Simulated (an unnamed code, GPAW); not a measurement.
# Energy-loss spectra of Ga2SeS (model structure) at finite momentum

What would EELS show for Ga2SeS (model structure) at finite q? The structure is a model built here, which may or may not match a known phase. The cell is first relaxed with the unnamed code.

Method: DFT, LDA, plane-wave PAW (GPAW data sets), scalar-relativistic, RPA, finite momentum transfer, in GPAW 26.7.0.

Report form: the programs' logs are mostly left out.

## Step 1: The structure

The cell holds 4 atoms: 1 Se, 2 Ga and 1 S. Its edges and angles: a = 3.711 Å, b = 3.711 Å, c = 33.206 Å, α = 90.0°, β = 90.0°, γ = 60.0°. The S of the upper face replaced by Se in a single layer of GaS. Vacuum lies along c. The height across the vacuum is the one that the program set for its solve, not the one typed.

## Step 2: Relaxation

The structure was built or cut out here, so it is relaxed before any spectrum is computed.

This step: DFT, LDA, plane-wave PAW, default files, scalar-relativistic, relaxation (unnamed code).

File input.yaml:

```yaml
crystal:
  lattice:
    - [3.7108056384, -5.8e-09, 0.0]
    - [1.8554028242, 3.2136519485, 0.0]
    - [0.0, 0.0, 20.56739631]
  atoms:
    - { symbol: Se, position: [0.0, 0.0, 0.61433657] }
    - { symbol: Ga, position: [0.6666666667, 0.6666666667, 0.56098839] }
    - { symbol: Ga, position: [0.6666666667, 0.6666666667, 0.43901161] }
    - { symbol: S, position: [0.3333333333, 0.3333333333, 0.38566343] }
  periodic: [true, true, false]
kpoints:
  mp_grid: { grid: [7, 7, 1] }
scf:
  occupations: { method: fermi_dirac, width: 0.05 }
hamiltonian:
  xc: lda
output:
  forces: true
  stress: true
relax:
  f_tol: 0.02
  max_steps: 50
  cell: {}
```

Command:

```console
$ dft run input.yaml --threads 1 --pin off --max-ram 4096MiB --backend cpu --events-out ev --progress --plain --runs-dir out
```

Elapsed: 33 s, on 1 thread of Arm Neoverse V2, shared host; peak memory 0.46 GiB.

With the open boundary the program solves in a cell lengthened to 33.2 Å along the normal; volumes below are of that cell.

The steps of the relaxation:

```csv
step,energy less that of the first step (eV),largest force component (eV/Å),volume (Å³)
1,0.0000,1.1264,395.99
2,-0.1239,0.1677,385.16
3,-0.1303,0.0773,380.71
4,-0.1310,0.0039,378.85
5*,-0.1303,0.0041,378.85
```

Relaxation steps marked * repeat the geometry before them on a plane-wave basis chosen anew for their cell, so energy and pressure can jump there.

The run keeps the 6 symmetry operations that it works with, so distortions that break them were not tested.

```csv
cell as run,before,after,change
a (Å),3.711,3.630,-2.2 %
b (Å),3.711,3.630,-2.2 %
```

The atoms that moved most (Å, along periodic axes as changes of fractional coordinates times the final cell, across vacuum about the mean position):

```csv
atom,dx,dy,dz,length
Ga2,0.000,0.000,-0.096,0.096
S4,0.000,0.000,0.079,0.079
Ga3,0.000,0.000,0.013,0.013
```

Final coordinates:

```
Se Ga S
1.0
     3.62959    0.00000    0.00000
     1.81480    3.14332    0.00000
     0.00000    0.00000   33.20642
Se Ga S
1 2 1
Direct
  0.00000 0.00000 0.38062
  0.66667 0.66667 0.34458
  0.66667 0.66667 0.27232
  0.33333 0.33333 0.24124
```

The relaxation ends with a largest force component of 0.0041 eV/Å.

## Step 3: Ground state

The self-consistent density comes first; it also tells whether there is a gap, which decides the occupations and the need for a Drude term.

This step: DFT, LDA, plane-wave PAW (GPAW data sets), scalar-relativistic, ground state (GPAW 26.7.0).

The cell differs from the one that the last finished run ended in (c 33.206 → 20.567 Å).

File gs.py:

```python
from ase import Atoms
from ase.dft.bandgap import bandgap
from gpaw import GPAW, PW, FermiDirac

atoms = Atoms(['Se', 'Ga', 'Ga', 'S'],
              cell=[[3.629593236629, -0.000000005679, 0.000000000000],
                    [1.814796623233, 3.143319945485, 0.000000000000],
                    [0.000000000000, 0.000000000000, 20.567396310000]],
              scaled_positions=[[1.000000000000, 0.000000000000, 0.612514997000],
                                [0.666666666667, 0.666666666667, 0.554324836600],
                                [0.666666666667, 0.666666666667, 0.437661226400],
                                [0.333333333333, 0.333333333333, 0.387485003000]],
              pbc=[True, True, False])
atoms.calc = GPAW(mode=PW(400), xc='LDA', kpts={'size': (7, 7, 1), 'gamma': True},
                  occupations=FermiDirac(0.05), maxiter=150, txt='gs.txt')
print('energy (eV)', atoms.get_potential_energy())
print('Fermi level (eV)', atoms.calc.get_fermi_level())
print('valence electrons', atoms.calc.get_number_of_electrons())
print('gap (eV)', bandgap(atoms.calc, output=None)[0])
print('direct gap (eV)', bandgap(atoms.calc, direct=True, output=None)[0])
atoms.calc.write('gs.gpw')
```

Command:

```console
$ OMP_NUM_THREADS=1 python gs.py
```

Numbers from this step:

| Property | Result |
| --- | --- |
| energy | -18.20 eV |
| Fermi energy | -1.246 eV |
| gap on the k-mesh | 2.241 eV |
| direct gap on the mesh | 2.366 eV |
| electrons | 18 |

There is a gap, 2.24 eV on this mesh (points off the mesh can give less).

## Step 4: Bands for the response

The response needs many more empty bands than the density does.

This step: DFT, LDA, plane-wave PAW (GPAW data sets), scalar-relativistic, bands at fixed density (GPAW 26.7.0).

File nscf.py:

```python
from ase.dft.bandgap import bandgap
from gpaw import GPAW, FermiDirac

calc = GPAW('gs.gpw').fixed_density(kpts={'size': (20, 20, 1), 'gamma': True}, nbands=58, convergence={'bands': 52},
                                    occupations=FermiDirac(0.001), txt='nscf.txt')
print('gap (eV)', bandgap(calc, output=None)[0])
print('direct gap (eV)', bandgap(calc, direct=True, output=None)[0])
print('top band over the Fermi level (eV)', min(calc.get_eigenvalues(kpt=k)[51] for k in range(len(calc.get_ibz_k_points()))) - calc.get_fermi_level())
calc.write('full.gpw', mode='all')
```

Command:

```console
$ OMP_NUM_THREADS=1 python nscf.py
```

Numbers from this step:

| Property | Result |
| --- | --- |
| gap on the k-mesh | 2.230 eV |

## Step 5: Loss at finite momentum

The inverse dielectric function at finite momentum is what electrons and inelastic X-rays measure.

This step: DFT, LDA, plane-wave PAW (GPAW data sets), scalar-relativistic, RPA, finite momentum transfer (GPAW 26.7.0).

File eels.py:

```python
import numpy as np
from gpaw.response.df import DielectricFunction

df = DielectricFunction('full.gpw', frequencies={'type': 'nonlinear', 'domega0': 0.03, 'omega2': 8},
                        ecut=50,
                        eta=0.05,
                        nbands=52,
                        truncation='2D',
                        txt='df.txt')
for i, q_c in enumerate([[0.0000000000, 0.1000000000, 0.0000000000], [0.0000000000, 0.2500000000, 0.0000000000], [0.0000000000, 0.5000000000, 0.0000000000]]):
    df.get_eels_spectrum(xc='RPA', q_c=np.array(q_c), filename=f'eels_{i}.csv')
```

Command:

```console
$ OMP_NUM_THREADS=1 python eels.py
```

Numbers from this step:

```
centre of weight of the strongest loss peak in the window : 12.84 eV
```

The momentum lies along (0.00, 1.00, 0.00); shown as far as the bands summed reach, 18 eV; for a sheet the height is as the program scales it. The loss function −Im 1/ε(q,E) by energy loss; read off at these points:

```csv
energy loss (eV),q = 0.20 Å⁻¹,q = 0.50 Å⁻¹,q = 1.00 Å⁻¹
0.00,0,0,0
0.50,3.2e-4,1.6e-4,1.1e-4
1.00,6.8e-4,3.4e-4,2.4e-4
1.50,0.00111,5.7e-4,4.1e-4
2.00,0.00176,9.7e-4,7.1e-4
2.50,0.00419,0.00512,0.00386
3.00,0.0313,0.0220,0.0148
3.50,0.0368,0.0252,0.0241
4.00,0.0496,0.0296,0.0541
4.50,0.0791,0.0273,0.0341
5.00,0.0787,0.0333,0.0326
5.50,0.123,0.0641,0.0421
6.00,0.156,0.0720,0.0484
6.50,0.209,0.114,0.0873
7.00,0.302,0.121,0.0938
7.50,0.347,0.132,0.0912
8.00,0.503,0.244,0.0896
8.50,0.679,0.202,0.0832
9.00,0.721,0.220,0.116
9.50,0.764,0.232,0.132
10.00,0.797,0.308,0.150
10.50,0.837,0.313,0.154
11.00,0.923,0.317,0.158
11.50,0.969,0.322,0.168
12.00,1.17,0.379,0.186
12.50,1.30,0.402,0.160
13.00,1.48,0.434,0.164
13.17,1.51,0.443,0.171
13.50,1.35,0.537,0.191
14.00,1.15,0.600,0.235
14.50,0.992,0.684,0.231
15.00,0.862,0.741,0.246
15.50,0.666,0.825,0.256
16.00,0.542,0.849,0.278
16.13,0.512,0.876,0.281
16.50,0.466,0.815,0.294
17.00,0.485,0.785,0.307
17.50,0.426,0.749,0.334
```

The loss function −Im 1/ε(q,E) (q = 0.20 Å⁻¹) has its highest peak at 13.2 eV.

## Step 6: Outcome

* centre of weight of the strongest loss peak in the window (loss at finite momentum, q = 0.20 per Å): 12.8 eV

In words: At q = 0.20 Å⁻¹ the loss function has distinct maxima near 10.3 eV, 11.3 eV, 12.3 eV and 13.2 eV. Heights and fine structure depend on the k-mesh and the broadening typed. The window ends at 18 eV, and stronger loss can lie above it. Excitons are missing, and the LDA gap shifts the onset of loss. Besides steps told in other documents, this task had 1 step that the program refused or didn't finish; those not told in a step above aren't shown.

[Machine, clock and banner lines and Python warnings are left out of the logs.]

[Logs are printed without paths, hosts, clocks, repeated set-up lines and the standing remarks that a program may print on its own settings, such as how far it seeks lower states.]

[Hosts, paths, dates, database ids (printed as entryN), source tags and the programs' standing remarks are cut or masked in the printed files.]
